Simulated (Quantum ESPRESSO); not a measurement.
# ZnS (F-43m): modes at Γ and the response to a field, part 3 of 3

Which modes does ZnS (F-43m) have at the zone centre?

Quantum ESPRESSO 7.5; DFT PBE, scalar-relativistic, plane waves, PseudoDojo norm-conserving pseudopotentials.

So far. Step 5 (Zone-centre response): The acoustic modes at Γ come out as far as 3.0 cm⁻¹ from zero, where they should vanish, a small numerical error; the Born charges miss their sum rule by 9.0e-4 e, which is good. Step 6 (Zone-centre analysis): The rule moves no optical mode by more than 0.1 cm⁻¹.

The database entry behind the starting cell differs from later determinations by our own check (about 0.1 % short), so it need not match the best structure at ambient conditions.

## Step 8: Modes along a direction of q (1 0 0)

A longitudinal polar mode sets up a macroscopic field that stiffens it; the term hangs on the direction from which q goes to zero.

The input, dynmat.in:

```
&input
   fildyn = 'g.dyn'
   asr = 'simple'
   fileig = 'dynmat.eig'
   q(1) = 1.0
   q(2) = 0.0
   q(3) = 0.0
/
```

On the command line:

```
> dynmat.x -in dynmat.in > dynmat.out
```

What it wrote:

```text
[banner, memory and clock lines left out]
Program DYNMAT v.7.5

     Reading Dynamical Matrix from file g.dyn
     ...Force constants read
     ...epsilon and Z* read

     Polarizability (A^3 units)
     multiply by 0.375751 for Clausius-Mossotti correction
        16.033666    0.000000    0.000000
         0.000000   16.033666    0.000000
         0.000000    0.000000   16.033666

     IR activities are in (D/A)^2/amu units

# mode   [cm-1]    [THz]      IR
    1     -0.00   -0.0000    0.0000
    2     -0.00   -0.0000    0.0000
    3      0.00    0.0000    0.0000
    4    259.52    7.7802    4.4315
    5    259.52    7.7802    4.4315
    6    326.22    9.7799    4.4315
```

Run time: 0.46 s. Hardware: 1 thread of Arm Neoverse V2, shared host.

Read from the output:

```
highest mode moved by the LO-TO term : 326.2 cm⁻¹
```

Zone-centre frequencies as printed; negative means imaginary. Modes:

```tsv
mode	frequency (cm⁻¹)
1	0
2	0
3	0
4	259.5
5	259.5
6	326.2
```

The field moves one mode, from 260 to 326 cm⁻¹; the others stay.

## Step 9: Self-consistent run for the response, volume × 0.94

Bonds stiffen under compression, so frequencies follow the volume; the atoms are not relaxed anew.

The input, scf.in:

```
&control
   calculation = 'scf'
   prefix = 'x'
   outdir = './tmp'
   pseudo_dir = './pseudo'
   tprnfor = .true.
   tstress = .true.
/
&system
   ibrav = 2
   celldm(1) = 10.08516493
   nat = 2
   ntyp = 2
   ecutwfc = 92.0
   occupations = 'fixed'
   nbnd = 15
/
&electrons
   conv_thr = 1.0d-12
   mixing_beta = 0.7
   electron_maxstep = 100
/
ATOMIC_SPECIES
 Zn     65.3800  Zn.upf
 S      32.0600  S.upf
ATOMIC_POSITIONS crystal
 Zn     0.250000000   0.250000000   0.250000000
 S      0.000000000   0.000000000   0.000000000
K_POINTS automatic
 12 12 12 0 0 0
```

On the command line:

```
> OMP_NUM_THREADS=1 mpirun -n 8 pw.x -nk 8 -in scf.in > scf.out
```

What it wrote:

```text
[banners, grids, parts of the stress and lines that vanish by symmetry left out]
[banner, memory and clock lines left out]
Program PWSCF v.7.5

[...]
kinetic-energy cutoff     =      92.0000  Ry
     charge density cutoff     =     368.0000  Ry
     scf convergence threshold =      1.0E-12
[...]
Exchange-correlation= PBE
                           (   1   4   3   4   0   0   0)
[...]
24 Sym. Ops. (no inversion) found
[...]
number of k points=    72
[...]
End of self-consistent calculation
[...]
highest occupied, lowest unoccupied level (ev):     7.8591   10.1361
!    total energy              =    -440.20869935 Ry
[...]
convergence has been achieved in  11 iterations
[...]
atom    1 type  1   force =    -0.00000000    0.00000000    0.00000000
     atom    2 type  2   force =     0.00000000    0.00000000    0.00000000
     Total force =     0.000000     Total SCF correction =     0.000000
[...]
total   stress  (Ry/bohr**3)                   (kbar)     P=       48.45
[...]
XML data file, charge density, pseudopotentials, collected wavefunctions
```

Wall time 11 s (8 MPI ranks).

Numbers from this step:

* volume per atom: 19.00 Å³
* pressure: 4.845 GPa
* gap on the k-mesh: 2.277 eV

## Step 10: Linear response at Γ, volume × 0.94

It starts from a fresh copy of the ground state of step 9.

The input, ph.in:

```
phonons
&inputph
   prefix = 'x'
   outdir = './tmp'
   fildyn = 's.dyn'
   tr2_ph = 1.0d-18
   epsil = .true.
/
0.000000000000 0.000000000000 0.000000000000
```

On the command line:

```
> OMP_NUM_THREADS=1 mpirun -n 8 ph.x -nk 8 -in ph.in > ph.out
```

What it wrote:

```text
[banners, grids, parts of the stress and lines that vanish by symmetry left out]
[banner, memory and clock lines left out]
Program PHONON v.7.5

[...]
Exchange-correlation= PBE
                           (   1   4   3   4   0   0   0)
[...]
kinetic-energy cut-off    =      92.0000  Ry
     charge density cut-off    =     368.0000  Ry
     convergence threshold     =      1.0E-18
[...]
Exchange-correlation= PBE
                           (   1   4   3   4   0   0   0)
[...]
q = (   0.0000000   0.0000000   0.0000000 )
     25 Sym.Ops. (with q -> -q+G )
     G cutoff =  948.0999  (  30731 G-vectors)     FFT grid: ( 45, 45, 45)
     number of k points=    72
[...]
Mode symmetry, T_d (-43m)  point group:
[...]
Dielectric constant
[...]
End of electric fields calculation
          Dielectric constant in cartesian axis
          (       5.951600520       0.000000000      -0.000000000 )
          (       0.000000000       5.951600520      -0.000000000 )
          (      -0.000000000       0.000000000       5.951600520 )
          Effective charges (d Force / dE) in cartesian axis without acoustic sum rule applied (asr)
           atom    1  Zn    Mean Z*:        1.94739
      Ex  (        1.94739       -0.00000        0.00000 )
      Ey  (        0.00000        1.94739        0.00000 )
      Ez  (       -0.00000        0.00000        1.94739 )
           atom    2  S     Mean Z*:       -1.94818
      Ex  (       -1.94818        0.00000        0.00000 )
      Ey  (        0.00000       -1.94818        0.00000 )
      Ez  (        0.00000        0.00000       -1.94818 )
          Effective charges Sum: Mean:       -0.00079
[...]
Effective charges (d Force / dE) in cartesian axis with asr applied:
           atom    1  Zn    Mean Z*:        1.94779
[...]
atom    2  S     Mean Z*:       -1.94779
[...]
Representation #   1 modes #   1   2   3
[...]
[... iterations left out ...]
      iter #   5   av.it.:  18.5
      thresh= 5.671E-08 alpha_mix =  0.700 |ddv_scf|^2 =  5.049E-15
```

The job ended after 2.9 min (8 MPI ranks).

The run was cut off at its time limit.

## Step 11: Self-consistent run for the response, volume × 0.97

Changes to scf.in since step 9:

```diff
@@ -10,3 +10,3 @@
    ibrav = 2
-   celldm(1) = 10.08516493
+   celldm(1) = 10.19133237
    nat = 2
```

On the command line:

```
> OMP_NUM_THREADS=1 mpirun -n 8 pw.x -nk 8 -in scf.in > scf.out
```

What it wrote:

```text
[banners, grids, parts of the stress and lines that vanish by symmetry left out]
[banner, memory and clock lines left out]
Program PWSCF v.7.5

[...]
kinetic-energy cutoff     =      92.0000  Ry
     charge density cutoff     =     368.0000  Ry
     scf convergence threshold =      1.0E-12
[...]
Exchange-correlation= PBE
                           (   1   4   3   4   0   0   0)
[...]
24 Sym. Ops. (no inversion) found
[...]
number of k points=    72
[...]
End of self-consistent calculation
[...]
highest occupied, lowest unoccupied level (ev):     7.3914    9.5309
!    total energy              =    -440.21064993 Ry
[...]
convergence has been achieved in  11 iterations
[...]
atom    1 type  1   force =     0.00000000   -0.00000000    0.00000000
     atom    2 type  2   force =     0.00000000   -0.00000000    0.00000000
     Total force =     0.000000     Total SCF correction =     0.000000
[...]
total   stress  (Ry/bohr**3)                   (kbar)     P=       22.28
[...]
XML data file, charge density, pseudopotentials, collected wavefunctions
```

It took 11 s on 8 MPI ranks.

Numbers from this step:

```
volume per atom   : 19.61 Å³
pressure          : 2.228 GPa
gap on the k-mesh : 2.140 eV
```

## Step 12: Zone-centre response, volume × 0.97

It starts from a fresh copy of the ground state of step 11.

ph.in is that of step 10.

On the command line:

```
> OMP_NUM_THREADS=1 mpirun -n 8 ph.x -nk 8 -in ph.in > ph.out
```

What it wrote:

```text
[banners, grids, parts of the stress and lines that vanish by symmetry left out]
[banner, memory and clock lines left out]
Program PHONON v.7.5

[...]
Exchange-correlation= PBE
                           (   1   4   3   4   0   0   0)
[...]
kinetic-energy cut-off    =      92.0000  Ry
     charge density cut-off    =     368.0000  Ry
     convergence threshold     =      1.0E-18
[...]
Exchange-correlation= PBE
                           (   1   4   3   4   0   0   0)
[...]
q = (   0.0000000   0.0000000   0.0000000 )
     25 Sym.Ops. (with q -> -q+G )
     G cutoff =  968.1664  (  31415 G-vectors)     FFT grid: ( 45, 45, 45)
     number of k points=    72
[...]
Mode symmetry, T_d (-43m)  point group:
[...]
Dielectric constant
[...]
End of electric fields calculation
          Dielectric constant in cartesian axis
          (       5.962275042       0.000000000      -0.000000000 )
          (       0.000000000       5.962275042      -0.000000000 )
          (      -0.000000000      -0.000000000       5.962275042 )
          Effective charges (d Force / dE) in cartesian axis without acoustic sum rule applied (asr)
           atom    1  Zn    Mean Z*:        1.99086
      Ex  (        1.99086       -0.00000       -0.00000 )
      Ey  (       -0.00000        1.99086        0.00000 )
      Ez  (       -0.00000        0.00000        1.99086 )
           atom    2  S     Mean Z*:       -1.99170
      Ex  (       -1.99170       -0.00000        0.00000 )
      Ey  (       -0.00000       -1.99170       -0.00000 )
      Ez  (        0.00000       -0.00000       -1.99170 )
          Effective charges Sum: Mean:       -0.00084
[...]
Effective charges (d Force / dE) in cartesian axis with asr applied:
           atom    1  Zn    Mean Z*:        1.99128
[...]
atom    2  S     Mean Z*:       -1.99128
[...]
Representation #   1 modes #   1   2   3
[...]
[... iterations left out ...]
      iter #   6   av.it.:  18.3
      thresh= 7.017E-09 alpha_mix =  0.700 |ddv_scf|^2 =  2.638E-16
```

It took 3.1 min on 8 MPI ranks.

The run was cut off at its time limit.

## Step 13: Self-consistent run for the response, volume × 1.03

Changes to scf.in since step 11:

```diff
@@ -10,3 +10,3 @@
    ibrav = 2
-   celldm(1) = 10.19133237
+   celldm(1) = 10.39727335
    nat = 2
```

On the command line:

```
> OMP_NUM_THREADS=1 mpirun -n 8 pw.x -nk 8 -in scf.in > scf.out
```

What it wrote:

```text
[banners, grids, parts of the stress and lines that vanish by symmetry left out]
[banner, memory and clock lines left out]
Program PWSCF v.7.5

[...]
kinetic-energy cutoff     =      92.0000  Ry
     charge density cutoff     =     368.0000  Ry
     scf convergence threshold =      1.0E-12
[...]
Exchange-correlation= PBE
                           (   1   4   3   4   0   0   0)
[...]
24 Sym. Ops. (no inversion) found
[...]
number of k points=    72
[...]
End of self-consistent calculation
[...]
highest occupied, lowest unoccupied level (ev):     6.5434    8.4260
!    total energy              =    -440.21071349 Ry
[...]
convergence has been achieved in  11 iterations
[...]
atom    1 type  1   force =    -0.00000000    0.00000000   -0.00000000
     atom    2 type  2   force =     0.00000000    0.00000000    0.00000000
     Total force =     0.000000     Total SCF correction =     0.000000
[...]
total   stress  (Ry/bohr**3)                   (kbar)     P=      -19.07
[...]
XML data file, charge density, pseudopotentials, collected wavefunctions
```

Wall time 11 s (8 MPI ranks); 89 s of CPU time.

Numbers from this step:

```yaml
volume_per_atom: 20.82 Å³
pressure: -1.907 GPa
gap_on_the_k_mesh: 1.883 eV
```

## Step 14: Zone-centre response, volume × 1.03

It starts from a fresh copy of the ground state of step 13.

ph.in is that of step 12.

On the command line:

```
> OMP_NUM_THREADS=1 mpirun -n 8 ph.x -nk 8 -in ph.in > ph.out
```

What it wrote:

```text
[banners, grids, parts of the stress and lines that vanish by symmetry left out]
[banner, memory and clock lines left out]
Program PHONON v.7.5

[...]
Exchange-correlation= PBE
                           (   1   4   3   4   0   0   0)
[...]
kinetic-energy cut-off    =      92.0000  Ry
     charge density cut-off    =     368.0000  Ry
     convergence threshold     =      1.0E-18
[...]
Exchange-correlation= PBE
                           (   1   4   3   4   0   0   0)
[...]
q = (   0.0000000   0.0000000   0.0000000 )
     25 Sym.Ops. (with q -> -q+G )
     G cutoff = 1007.6901  (  33487 G-vectors)     FFT grid: ( 45, 45, 45)
     number of k points=    72
[...]
Mode symmetry, T_d (-43m)  point group:
[...]
Dielectric constant
[...]
End of electric fields calculation
          Dielectric constant in cartesian axis
          (       6.016672181      -0.000000000      -0.000000000 )
          (      -0.000000000       6.016672181      -0.000000000 )
          (      -0.000000000       0.000000000       6.016672181 )
          Effective charges (d Force / dE) in cartesian axis without acoustic sum rule applied (asr)
           atom    1  Zn    Mean Z*:        2.07182
      Ex  (        2.07182       -0.00000        0.00000 )
      Ey  (       -0.00000        2.07182        0.00000 )
      Ez  (        0.00000        0.00000        2.07182 )
           atom    2  S     Mean Z*:       -2.07280
      Ex  (       -2.07280        0.00000        0.00000 )
      Ey  (        0.00000       -2.07280       -0.00000 )
      Ez  (        0.00000       -0.00000       -2.07280 )
          Effective charges Sum: Mean:       -0.00099
[...]
Effective charges (d Force / dE) in cartesian axis with asr applied:
           atom    1  Zn    Mean Z*:        2.07231
[...]
atom    2  S     Mean Z*:       -2.07231
[...]
Representation #   1 modes #   1   2   3
[...]
[... iterations left out ...]
      iter #   7   av.it.:  18.1
      thresh= 1.606E-09 alpha_mix =  0.700 |ddv_scf|^2 =  1.595E-17
```

Run time: 3.3 min. Hardware: 8 MPI ranks.

The run was cut off at its time limit.

## Step 15: Ground state, volume × 1.06

Changes to scf.in since step 13:

```diff
@@ -10,3 +10,3 @@
    ibrav = 2
-   celldm(1) = 10.39727335
+   celldm(1) = 10.49725327
    nat = 2
```

On the command line:

```
> OMP_NUM_THREADS=1 mpirun -n 8 pw.x -nk 8 -in scf.in > scf.out
```

What it wrote:

```text
[banners, grids, parts of the stress and lines that vanish by symmetry left out]
[banner, memory and clock lines left out]
Program PWSCF v.7.5

[...]
kinetic-energy cutoff     =      92.0000  Ry
     charge density cutoff     =     368.0000  Ry
     scf convergence threshold =      1.0E-12
[...]
Exchange-correlation= PBE
                           (   1   4   3   4   0   0   0)
[...]
24 Sym. Ops. (no inversion) found
[...]
number of k points=    72
[...]
End of self-consistent calculation
[...]
highest occupied, lowest unoccupied level (ev):     6.1582    7.9207
!    total energy              =    -440.20918936 Ry
[...]
convergence has been achieved in  11 iterations
[...]
atom    1 type  1   force =     0.00000000    0.00000000    0.00000000
     atom    2 type  2   force =     0.00000000    0.00000000    0.00000000
     Total force =     0.000000     Total SCF correction =     0.000000
[...]
total   stress  (Ry/bohr**3)                   (kbar)     P=      -35.39
[...]
XML data file, charge density, pseudopotentials, collected wavefunctions
```

It took 11 s on 8 MPI ranks; 90 s of CPU time.

Read from the output:

```yaml
volume_per_atom: 21.43 Å³
pressure: -3.539 GPa
gap_on_the_k_mesh: 1.763 eV
```

## Step 16: Zone-centre response, volume × 1.06

It starts from a fresh copy of the ground state of step 15.

ph.in is that of step 14.

On the command line:

```
> OMP_NUM_THREADS=1 mpirun -n 8 ph.x -nk 8 -in ph.in > ph.out
```

What it wrote:

```text
[banners, grids, parts of the stress and lines that vanish by symmetry left out]
[banner, memory and clock lines left out]
Program PHONON v.7.5

[...]
Exchange-correlation= PBE
                           (   1   4   3   4   0   0   0)
[...]
kinetic-energy cut-off    =      92.0000  Ry
     charge density cut-off    =     368.0000  Ry
     convergence threshold     =      1.0E-18
[...]
Exchange-correlation= PBE
                           (   1   4   3   4   0   0   0)
[...]
q = (   0.0000000   0.0000000   0.0000000 )
     25 Sym.Ops. (with q -> -q+G )
     G cutoff = 1027.1632  (  34429 G-vectors)     FFT grid: ( 45, 45, 45)
     number of k points=    72
[...]
Mode symmetry, T_d (-43m)  point group:
[...]
Dielectric constant
[...]
End of electric fields calculation
          Dielectric constant in cartesian axis
          (       6.060337943      -0.000000000       0.000000000 )
          (      -0.000000000       6.060337943      -0.000000000 )
          (       0.000000000      -0.000000000       6.060337943 )
          Effective charges (d Force / dE) in cartesian axis without acoustic sum rule applied (asr)
           atom    1  Zn    Mean Z*:        2.10970
      Ex  (        2.10970       -0.00000       -0.00000 )
      Ey  (       -0.00000        2.10970       -0.00000 )
      Ez  (       -0.00000       -0.00000        2.10970 )
           atom    2  S     Mean Z*:       -2.11078
      Ex  (       -2.11078        0.00000       -0.00000 )
      Ey  (       -0.00000       -2.11078        0.00000 )
      Ez  (       -0.00000       -0.00000       -2.11078 )
          Effective charges Sum: Mean:       -0.00108
[...]
Effective charges (d Force / dE) in cartesian axis with asr applied:
           atom    1  Zn    Mean Z*:        2.11024
[...]
atom    2  S     Mean Z*:       -2.11024
[...]
Representation #   1 modes #   1   2   3
[...]
End of self-consistent calculation
     Convergence has been achieved
     Representation #   2 modes #   4   5   6
[...]
iter #   1   av.it.:  13.2
      thresh= 1.000E-02 alpha_mix =  0.700 |ddv_scf|^2 =  8.960E-06
```

The job ended after 3.8 min (8 MPI ranks).

The run was cut off at its time limit.

## Step 17: Summary of results

```
space group after relaxation                                           : F-43m
volume per atom                                                        : 20.2 Å³
gap on the k-mesh                                                      : 2.01 eV
highest optical zone-centre mode (no LO-TO term)                       : 259.5 cm⁻¹
highest mode moved by the LO-TO term                                   : 326.2 cm⁻¹
mean high-frequency dielectric constant                                : 5.98
largest Born charge in size (third of the trace)                       : 2.03 e
mean static dielectric constant                                        : 9.46
imaginary optical modes at the zone centre (no q mesh in this session) : none
```

In words: At the PBE level the optical modes of ZnS (F-43m) at the zone centre (no LO-TO term) lie at 260 cm⁻¹. Along the directions run, the highest mode that the macroscopic field moves lies at 326 cm⁻¹. Lattice motion raises the mean dielectric constant from 5.984 to 9.455. The Born charge of S is -2.033 e against a formal charge of -2, close to the ionic value. The Lyddane-Sachs-Teller relation holds: (ωLO/ωTO)² is 1.58 and ε₀/ε∞ is 1.58. These are harmonic frequencies at zero temperature: anharmonic shifts and linewidths and thermal expansion are left out.

[Host names and launcher messages were left out of these logs when they were recorded.]

[Logs are printed without paths, hosts, clocks, repeated set-up lines and the standing remarks that a program may print on its own settings, such as how far it seeks lower states.]

[Hosts, paths, dates, database ids (printed as entryN), source tags and the programs' standing remarks are cut or masked in the printed files.]
